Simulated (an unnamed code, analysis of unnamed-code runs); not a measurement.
# Can an added electron hop between Cr atoms in CrPO4 (Cmcm)?, part 2 of 3

Question: does an added electron stay on the Cr atom where it is started in CrPO4 (Cmcm), and if so, how high is the barrier for a hop to another Cr site nearby? Model: a cell of 96 host atoms.

unnamed code; plane-wave PAW DFT, PBEsol+U; relaxation of all atoms of a supercell at fixed charge in a uniform background; PAW set soft_1.

So far. Step 2 (The cell without the carrier): The largest displacement from an ideal site is 0.003 Å.

### 3. The electron on the first site

The nearest neighbour or neighbours of the site start displaced and the site's starting moment is changed by the carrier's spin, since a carrier doesn't trap itself in the undistorted lattice.

Contents of A.relax/input.yaml:

```yaml
crystal:
  lattice:
    - [-5.17847984, 7.79716018, 6.16009111]
    - [5.17847984, -7.79716015, 6.16009108]
    - [5.17847984, 7.79716015, -6.16009108]
  atoms:
    - { symbol: Cr, position: [-0.000342, 8.7e-05, 7.1e-05], spin: 3.0 }
    - { symbol: Cr, position: [-0.000342, 0.50009, 0.500056], spin: 3.0 }
    - { symbol: Cr, position: [0.249676, 0.250106, 0.500103], spin: 3.0 }
[... 1 atom line left out ...]
    - { symbol: Cr, position: [0.499701, 0.000109, 0.500087], spin: 3.0 }
[... 2 atom lines left out ...]
    - { symbol: Cr, position: [0.749681, 0.750125, 0.500102], spin: 3.0 }
[... 4 atom lines left out ...]
    - { symbol: Cr, position: [0.499647, 8.9e-05, 7.8e-05], spin: -3.0 }
    - { symbol: Cr, position: [0.499666, 0.500106, 0.500099], spin: -4.0 }
    - { symbol: Cr, position: [0.749672, 0.250114, 0.500067], spin: -3.0 }
    - { symbol: Cr, position: [0.749666, 0.750102, 9.3e-05], spin: -3.0 }
[... 2 atom lines left out ...]
    - { symbol: P, position: [0.299401, 0.125112, 0.674763] }
[... 1 atom line left out ...]
    - { symbol: P, position: [0.549329, 0.375082, 0.174766] }
[... 1 atom line left out ...]
    - { symbol: P, position: [0.799307, 0.12506, 0.174747] }
    - { symbol: P, position: [0.799343, 0.62509, 0.674765] }
[... 2 atom lines left out ...]
    - { symbol: P, position: [0.449995, 0.125113, 0.325394] }
    - { symbol: P, position: [0.449971, 0.625089, 0.825417] }
    - { symbol: P, position: [0.700019, 0.37512, 0.825398] }
[... 2 atom lines left out ...]
    - { symbol: P, position: [0.949995, 0.625126, 0.325409] }
[... 2 atom lines left out ...]
    - { symbol: O, position: [0.389287, 0.002, 0.141602] }
    - { symbol: O, position: [0.382829, 0.50203, 0.649966] }
    - { symbol: O, position: [0.639322, 0.252014, 0.641615] }
[... 7 atom lines left out ...]
    - { symbol: O, position: [0.616487, 0.498181, 0.350218] }
[... 1 atom line left out ...]
    - { symbol: O, position: [0.860002, 0.248198, 0.358534] }
    - { symbol: O, position: [0.860004, 0.74821, 0.858551] }
[... 2 atom lines left out ...]
    - { symbol: O, position: [0.360051, 0.001975, 0.6123] }
[... 1 atom line left out ...]
    - { symbol: O, position: [0.61001, 0.251973, 0.112328] }
    - { symbol: O, position: [0.616524, 0.766809, 0.618883] }
[... 1 atom line left out ...]
    - { symbol: O, position: [0.86003, 0.50199, 0.612308] }
[... 2 atom lines left out ...]
    - { symbol: O, position: [0.382832, 0.233406, 0.381339] }
[... 1 atom line left out ...]
    - { symbol: O, position: [0.639342, 0.498228, 0.887874] }
    - { symbol: O, position: [0.639347, 0.998243, 0.387872] }
[... 1 atom line left out ...]
    - { symbol: O, position: [0.889349, 0.748271, 0.387896] }
[... 2 atom lines left out ...]
    - { symbol: O, position: [0.346393, 0.477859, 0.369043] }
[... 1 atom line left out ...]
    - { symbol: O, position: [0.605424, 0.229286, 0.37665] }
    - { symbol: O, position: [0.605403, 0.729255, 0.876702] }
    - { symbol: O, position: [0.855453, 0.479294, 0.876663] }
[... 1 atom line left out ...]
    - { symbol: O, position: [0.102236, 0.479249, 0.623455] }
[... 1 atom line left out ...]
    - { symbol: O, position: [0.352289, 0.229238, 0.623456] }
[... 3 atom lines left out ...]
    - { symbol: O, position: [0.852169, 0.229193, 0.123448] }
    - { symbol: O, position: [0.852218, 0.729225, 0.623466] }
[... 2 atom lines left out ...]
    - { symbol: O, position: [0.393898, 0.270906, 0.12349] }
[... 1 atom line left out ...]
    - { symbol: O, position: [0.643877, 0.020905, 0.123491] }
    - { symbol: O, position: [0.652922, 0.522308, 0.63113] }
    - { symbol: O, position: [0.893922, 0.270958, 0.623478] }
[... 3 atom lines left out ...]
    - { symbol: O, position: [0.397145, 0.020915, 0.376632] }
    - { symbol: O, position: [0.397084, 0.520904, 0.876663] }
[... 3 atom lines left out ...]
    - { symbol: O, position: [0.8971, 0.52093, 0.376646] }
total_charge: -1
basis:
  ecutwfc: 420
  xc_grid: 2
hamiltonian:
  xc: pbesol
  hubbard:
    sites: [{ species: Cr, l: d, u_eff: 4.5 }]
    projectors: ortho-atomic
  pseudopotentials: { kind: paw, paw: { folder: soft_1 }, xc_functional: pbe }
kpoints:
  mp_grid: { grid: [1, 1, 1] }
magnetization:
  spin_polarized: true
  initial_magnetization: -1
  spin_locking: { lock_magnetization: hard }
scf:
  occupations: { method: fermi_dirac, width: 0.01 }
  max_iter: 120
  lower_state_search: "off"
output:
  forces: true
relax:
  f_tol: 0.015
  max_steps: 70
  escape_saddle: false
checkpoint:
  write: "../A.relax.run"
  compress: false
  write_wavefunctions: true
  write_every: 100000
```

On the command line:

```bash
$ dft run input.yaml --threads 8 --pin off --max-ram 18841MiB --backend cpu --events-out ev --progress --plain --runs-dir out
```

Numbers of over 12 decimals in the logs are rounded to 6 here.

Log:

```text
[...]
Crystal: 96 atoms, lattice volume = 994.915 Å³
Basis set: ecut = 420 eV, 19443 PW (Γ), exchange–correlation on 150×150×150 points (8 copies of the dense FFT grid, shifted against one another)
Bands: 441, of which v1, the nominal top of the filled ones, is band 345 counted from 1 (344 counted from 0)
Symmetry: 1 space group operations
[...]
k-points: 1
[...]
Starting moments: Σ|m| = 49 μB on 16 of 96 sites
[...]
SCF iter   1: F=—  HF=-101308.466331 eV  |F-HF|=—  |Δ(HF+E_count)|=         —  Δρ=5.52e-2 (↑5.29e-2 ↓5.52e-2)  dr2=1.05e2  dr2_m=5.26e0  M=-1.000 μB ∫|m|=59.580 μB  β_m=0.30  ethr=3.10e-3  ⟨swp⟩=6.0  Hψ=3832  notcnv=0  defer=46
[...]
SCF iter  13: F=-101314.680214 eV  HF=-101314.680214 eV  |F-HF|=7.28e-8  |Δ(HF+E_count)|=   2.86e-6  Δρ=1.27e-5 (↑8.29e-6 ↓1.27e-5)  dr2=2.33e-6  dr2_m=2.88e-7  M=-1.000 μB ∫|m|=52.488 μB  ethr=8.16e-10  ⟨swp⟩=2.5  Hψ=3051  notcnv=0
SCF 1 converged in 13 iterations: F = -101314.680214 eV  dr2 = 2.33e-6
[...]
relax step   1: F+E_penalty+E_count = -101314.68021427 eV  Δ(F+E_penalty+E_count) = +0.000e0 eV  max|allowed force component| = 3.299e0 eV/Å  Δτ_max = 0.0000 Å  (13 SCF iters, dr2 threshold 5.63e-6 eV, accepted)
[...]
relax step   2: F+E_penalty+E_count = -101315.11979942 eV  Δ(F+E_penalty+E_count) = -4.396e-1 eV  max|allowed force component| = 1.592e0 eV/Å  Δτ_max = 0.0367 Å  (6 SCF iters, dr2 threshold 1.00e-4 eV, accepted)
relax step   3: F+E_penalty+E_count = -101315.30121626 eV  Δ(F+E_penalty+E_count) = -1.814e-1 eV  max|allowed force component| = 2.090e-1 eV/Å  Δτ_max = 0.0427 Å  (7 SCF iters, dr2 threshold 1.00e-4 eV, accepted)
relax step   4: F+E_penalty+E_count = -101315.30516028 eV  Δ(F+E_penalty+E_count) = -3.944e-3 eV  max|allowed force component| = 6.523e-2 eV/Å  Δτ_max = 0.0054 Å  (6 SCF iters, dr2 threshold 2.73e-6 eV, accepted)
relax step   5: F+E_penalty+E_count = -101315.30657451 eV  Δ(F+E_penalty+E_count) = -1.414e-3 eV  max|allowed force component| = 4.920e-2 eV/Å  Δτ_max = 0.0037 Å  (8 SCF iters, dr2 threshold 2.66e-7 eV, accepted)
relax step   6: F+E_penalty+E_count = -101315.30686299 eV  Δ(F+E_penalty+E_count) = -2.885e-4 eV  max|allowed force component| = 1.683e-2 eV/Å  Δτ_max = 0.0019 Å  (6 SCF iters, dr2 threshold 2.36e-7 eV, accepted)
relax step   7: F+E_penalty+E_count = -101315.30657137 eV  Δ(F+E_penalty+E_count) = +2.916e-4 eV  max|allowed force component| = 4.019e-2 eV/Å  Δτ_max = 0.0042 Å  (8 SCF iters, rejected (line search))
SCF iter   1: F=—  HF=-101315.305651 eV  |F-HF|=—  |Δ(HF+E_count)|=         —  Δρ=2.09e-4 (↑1.91e-4 ↓2.09e-4)  dr2=4.74e-4  dr2_m=1.47e-4  M=-1.000 μB ∫|m|=52.442 μB  β_m=0.30  ethr=8.25e-7  ⟨swp⟩=4.5  Hψ=2043  notcnv=0  defer=184
[...]
SCF iter   7: F=-101315.306919 eV  HF=-101315.306919 eV  |F-HF|=2.85e-8  |Δ(HF+E_count)|=  9.17e-10  Δρ=2.02e-6 (↑1.20e-6 ↓2.02e-6)  dr2=6.65e-8  dr2_m=9.00e-9  M=-1.000 μB ∫|m|=52.440 μB  ethr=1.45e-11  ⟨swp⟩=4.5  Hψ=2537  notcnv=0
SCF 8 converged in 7 iterations: F = -101315.306919 eV  dr2 = 6.65e-8
relax step   8: F+E_penalty+E_count = -101315.30691870 eV  Δ(F+E_penalty+E_count) = -5.571e-5 eV  max|allowed force component| = 3.327e-3 eV/Å  Δτ_max = 0.0014 Å  (7 SCF iters, accepted)
NSCF: frozen V_eff on 1 k-points
[...]
SCF converged after 7 iterations
Stability checked in part: among states of this total moment the steps that led to this state did not find it unstable. No probe was made; neither looks for a lower state of another moment (fixed_total_moment; see scf.lower_state_search)
Magnetization: -1.0000 μB (344.0000 up, 345.0000 down)
Absolute magnetization: 52.5916 μB (∫|ρ↑−ρ↓|, with the PAW one-centre terms)
[...]
Per-site moments (μB) at R_I (Å): [(2.435915, 0.799039), (2.435917, 0.799039), (2.443896, 0.804343), [... 93 left out ...]
Free energy (F): -101315.306919 eV
[...]
Internal energy: -101315.306919 eV  (E = F + TS)
E sigma→0 (E₀):  -101315.306919 eV
Fermi energy:    9.140235 (↑ 8.430183, ↓ 9.140237) eV
[...]
--- Forces (eV/Å), atoms counted from 1 ---
  atom   1  Cr    -0.00010113    -0.00009567    -0.00001230
  atom   2  Cr    -0.00005198     0.00008429     0.00004921
  [... 11 atoms left out ...]
  atom  14  Cr     0.00003481     0.00004030     0.00008552
  atom  15  Cr    -0.00003406    -0.00121381    -0.00075250
  [... 8 atoms left out ...]
  atom  24  P      0.00021405    -0.00332660    -0.00166059
  [... 2 atoms left out ...]
  atom  27  P      0.00004604    -0.00200037     0.00256239
  [... 9 atoms left out ...]
  atom  37  O      0.00015379     0.00079566     0.00088058
  [... 7 atoms left out ...]
  atom  45  O      0.00003505    -0.00110336     0.00031017
  [... 10 atoms left out ...]
  atom  56  O     -0.00010213     0.00124494    -0.00001953
  [... 2 atoms left out ...]
  atom  59  O      0.00001891     0.00108878    -0.00031514
  [... 9 atoms left out ...]
  atom  69  O     -0.00002717     0.00106632    -0.00018113
  [... 16 atoms left out ...]
  atom  86  O      0.00005713    -0.00167335    -0.00006978
  [... 10 atoms left out ...]
  max |Σ_I F_I| component: 1.33e-6 eV/Å
--- Band table (eV) ---
[...]
Occupation matrices written to <dir>
--- Relaxed structure (8 steps of the walk, 7 accepted, 0 SCFs on fresh bases) ---
  F+E_penalty+E_count = -101315.30691870 eV   max|allowed force component| = 3.327e-3 eV/Å
  atoms:
    - { symbol: Cr, position: [-0.000330, 9.984391140693461e-5, 8.154055862320818e-5] }
    - { symbol: Cr, position: [-0.000330, 0.500100, 0.500081] }
    [... 11 atoms left out ...]
    - { symbol: Cr, position: [0.499670, 0.500100, 0.500082] }
    - { symbol: Cr, position: [0.747361, 0.250145, 0.498903] }
    [... 8 atoms left out ...]
    - { symbol: P, position: [0.799119, 0.624551, 0.675075] }
    [... 2 atoms left out ...]
    - { symbol: P, position: [0.443312, 0.118854, 0.323711] }
    [... 9 atoms left out ...]
    - { symbol: O, position: [0.638696, 0.252537, 0.641316] }
    [... 7 atoms left out ...]
    - { symbol: O, position: [0.623301, 0.503426, 0.354757] }
    [... 10 atoms left out ...]
    - { symbol: O, position: [0.861002, 0.501909, 0.612107] }
    [... 2 atoms left out ...]
    - { symbol: O, position: [0.376040, 0.231146, 0.379777] }
    [... 9 atoms left out ...]
    - { symbol: O, position: [0.599321, 0.225398, 0.376239] }
    [... 16 atoms left out ...]
    - { symbol: O, position: [0.645713, 0.519634, 0.626586] }
    [... 10 atoms left out ...]
```

Elapsed: 2.2 min, on 8 threads of Arm Neoverse V1, shared host; peak memory 2.8 GiB.

Step by step:

```csv
step,energy less that of the first step (eV),largest force component (eV/Å)
1,0.0000,3.2987
2,-0.4396,1.5920
3,-0.6210,0.2090
4,-0.6249,0.0652
5,-0.6264,0.0492
6,-0.6266,0.0168
7,-0.6264,0.0402
8,-0.6267,0.0033
```

Relaxation step 7 was tried and not accepted.

The atoms that moved most (Å):

```csv
atom,dx,dy,dz,length
O67,0.000,0.071,0.033,0.078
O86,0.000,-0.071,-0.033,0.078
P21,-0.007,0.017,0.069,0.072
P27,-0.007,-0.016,-0.069,0.072
P22,0.007,0.016,0.069,0.072
P28,0.006,-0.017,-0.069,0.071
O45,0.015,0.048,0.046,0.068
O36,-0.016,-0.048,-0.046,0.068
```

The moves above count from the input, in which the site's nearest neighbours were already displaced; the distances below compare with the cell without the carrier.

Distances from Cr14 without and with the electron:

```
atom  without (Å)  with (Å)
 O86         1.94      1.99
 O67         1.94      1.99
 O54         2.04      2.18
 O59         2.04      2.18
 O36         2.04      2.18
 O45         2.04      2.18
```

The largest changes of the moments are -0.58 μB on Cr14, -0.09 μB on Cr13 and -0.04 μB on Cr5. The largest part sits on the chosen site.

### 4. The electron on the second site

The same start is made on the second site, to get the end of the hop.

Contents of B.relax/input.yaml:

```yaml
crystal:
  lattice:
    - [-5.17847984, 7.79716018, 6.16009111]
    - [5.17847984, -7.79716015, 6.16009108]
    - [5.17847984, 7.79716015, -6.16009108]
  atoms:
    - { symbol: Cr, position: [-0.000342, 8.7e-05, 7.1e-05], spin: 3.0 }
    - { symbol: Cr, position: [-0.000342, 0.50009, 0.500056], spin: 3.0 }
[... 12 atom lines left out ...]
    - { symbol: Cr, position: [0.749672, 0.250114, 0.500067], spin: -4.0 }
[... 8 atom lines left out ...]
    - { symbol: P, position: [0.799343, 0.62509, 0.674765] }
[... 2 atom lines left out ...]
    - { symbol: P, position: [0.449995, 0.125113, 0.325394] }
[... 31 atom lines left out ...]
    - { symbol: O, position: [0.38932, 0.248227, 0.387875] }
[... 9 atom lines left out ...]
    - { symbol: O, position: [0.596413, 0.227906, 0.369019] }
[... 16 atom lines left out ...]
    - { symbol: O, position: [0.643911, 0.520928, 0.623499] }
[... 9 atom lines left out ...]
    - { symbol: O, position: [0.8971, 0.52093, 0.376646] }
total_charge: -1
basis:
  ecutwfc: 420
  xc_grid: 2
hamiltonian:
  xc: pbesol
  hubbard:
    sites: [{ species: Cr, l: d, u_eff: 4.5 }]
    projectors: ortho-atomic
  pseudopotentials: { kind: paw, paw: { folder: soft_1 }, xc_functional: pbe }
kpoints:
  mp_grid: { grid: [1, 1, 1] }
magnetization:
  spin_polarized: true
  initial_magnetization: -1
  spin_locking: { lock_magnetization: hard }
scf:
  occupations: { method: fermi_dirac, width: 0.01 }
  max_iter: 120
  lower_state_search: "off"
output:
  forces: true
relax:
  f_tol: 0.015
  max_steps: 70
  escape_saddle: false
checkpoint:
  write: "../B.relax.run"
  compress: false
  write_wavefunctions: true
  write_every: 100000
```

Log:

```text
[...]
Crystal: 96 atoms, lattice volume = 994.915 Å³
Basis set: ecut = 420 eV, 19443 PW (Γ), exchange–correlation on 150×150×150 points (8 copies of the dense FFT grid, shifted against one another)
Bands: 441, of which v1, the nominal top of the filled ones, is band 345 counted from 1 (344 counted from 0)
Symmetry: 1 space group operations
[...]
k-points: 1
[...]
Starting moments: Σ|m| = 49 μB on 16 of 96 sites
[...]
SCF iter   1: F=—  HF=-101308.465688 eV  |F-HF|=—  |Δ(HF+E_count)|=         —  Δρ=5.52e-2 (↑5.29e-2 ↓5.52e-2)  dr2=1.05e2  dr2_m=5.26e0  M=-1.000 μB ∫|m|=59.580 μB  β_m=0.30  ethr=3.10e-3  ⟨swp⟩=6.0  Hψ=3834  notcnv=0  defer=46
[...]
F+E_penalty+E_count = -101315.30691872 eV   max|allowed force component| = 3.384e-3 eV/Å
  atoms:
    - { symbol: Cr, position: [0.000765, 0.000955, 0.000320] }
    - { symbol: Cr, position: [0.001660, 0.501630, 0.500542] }
[...]
- { symbol: Cr, position: [0.501980, 0.500055, 0.501260] }
    - { symbol: Cr, position: [0.749671, 0.250101, 0.500082] }
[...]
- { symbol: P, position: [0.806029, 0.631346, 0.676451] }
[...]
- { symbol: P, position: [0.450223, 0.125648, 0.325087] }
[...]
- { symbol: O, position: [0.626039, 0.246775, 0.645406] }
[...]
- { symbol: O, position: [0.610645, 0.497664, 0.358846] }
[...]
- { symbol: O, position: [0.873303, 0.519057, 0.620387] }
    [... 2 atoms left out ...]
    - { symbol: O, position: [0.388340, 0.248290, 0.388055] }
    [... 9 atoms left out ...]
    - { symbol: O, position: [0.603628, 0.230564, 0.373574] }
    [... 16 atoms left out ...]
    - { symbol: O, position: [0.650020, 0.524800, 0.623921] }
    [... 10 atoms left out ...]
[key lines of the parts left out:]
SCF converged after 7 iterations
Magnetization: -1.0000 μB (344.0000 up, 345.0000 down)
Free energy (F): -101315.306919 eV
Fermi energy:    9.140215 (↑ 8.430182, ↓ 9.140217) eV
```

The job ended after 2.2 min (8 threads; peak memory 2.8 GiB; 16 min of CPU time).

Distances from Cr15 without and with the electron:

```
atom  without (Å)  with (Å)
 O87         1.94      1.99
 O69         1.94      1.99
 O47         2.04      2.18
 O56         2.04      2.18
 O62         2.04      2.18
 O37         2.04      2.18
```

The largest changes of the moments are -0.58 μB on Cr15, -0.09 μB on Cr16 and -0.04 μB on Cr8. The largest part sits on the chosen site.

(Continued in part 3 of 3.)

[Logs are printed without paths, hosts, clocks, repeated set-up lines and the standing remarks that a program may print on its own settings, such as how far it seeks lower states.]

[Hosts, paths, dates, database ids (printed as entryN), source tags and the programs' standing remarks are cut or masked in the printed files.]
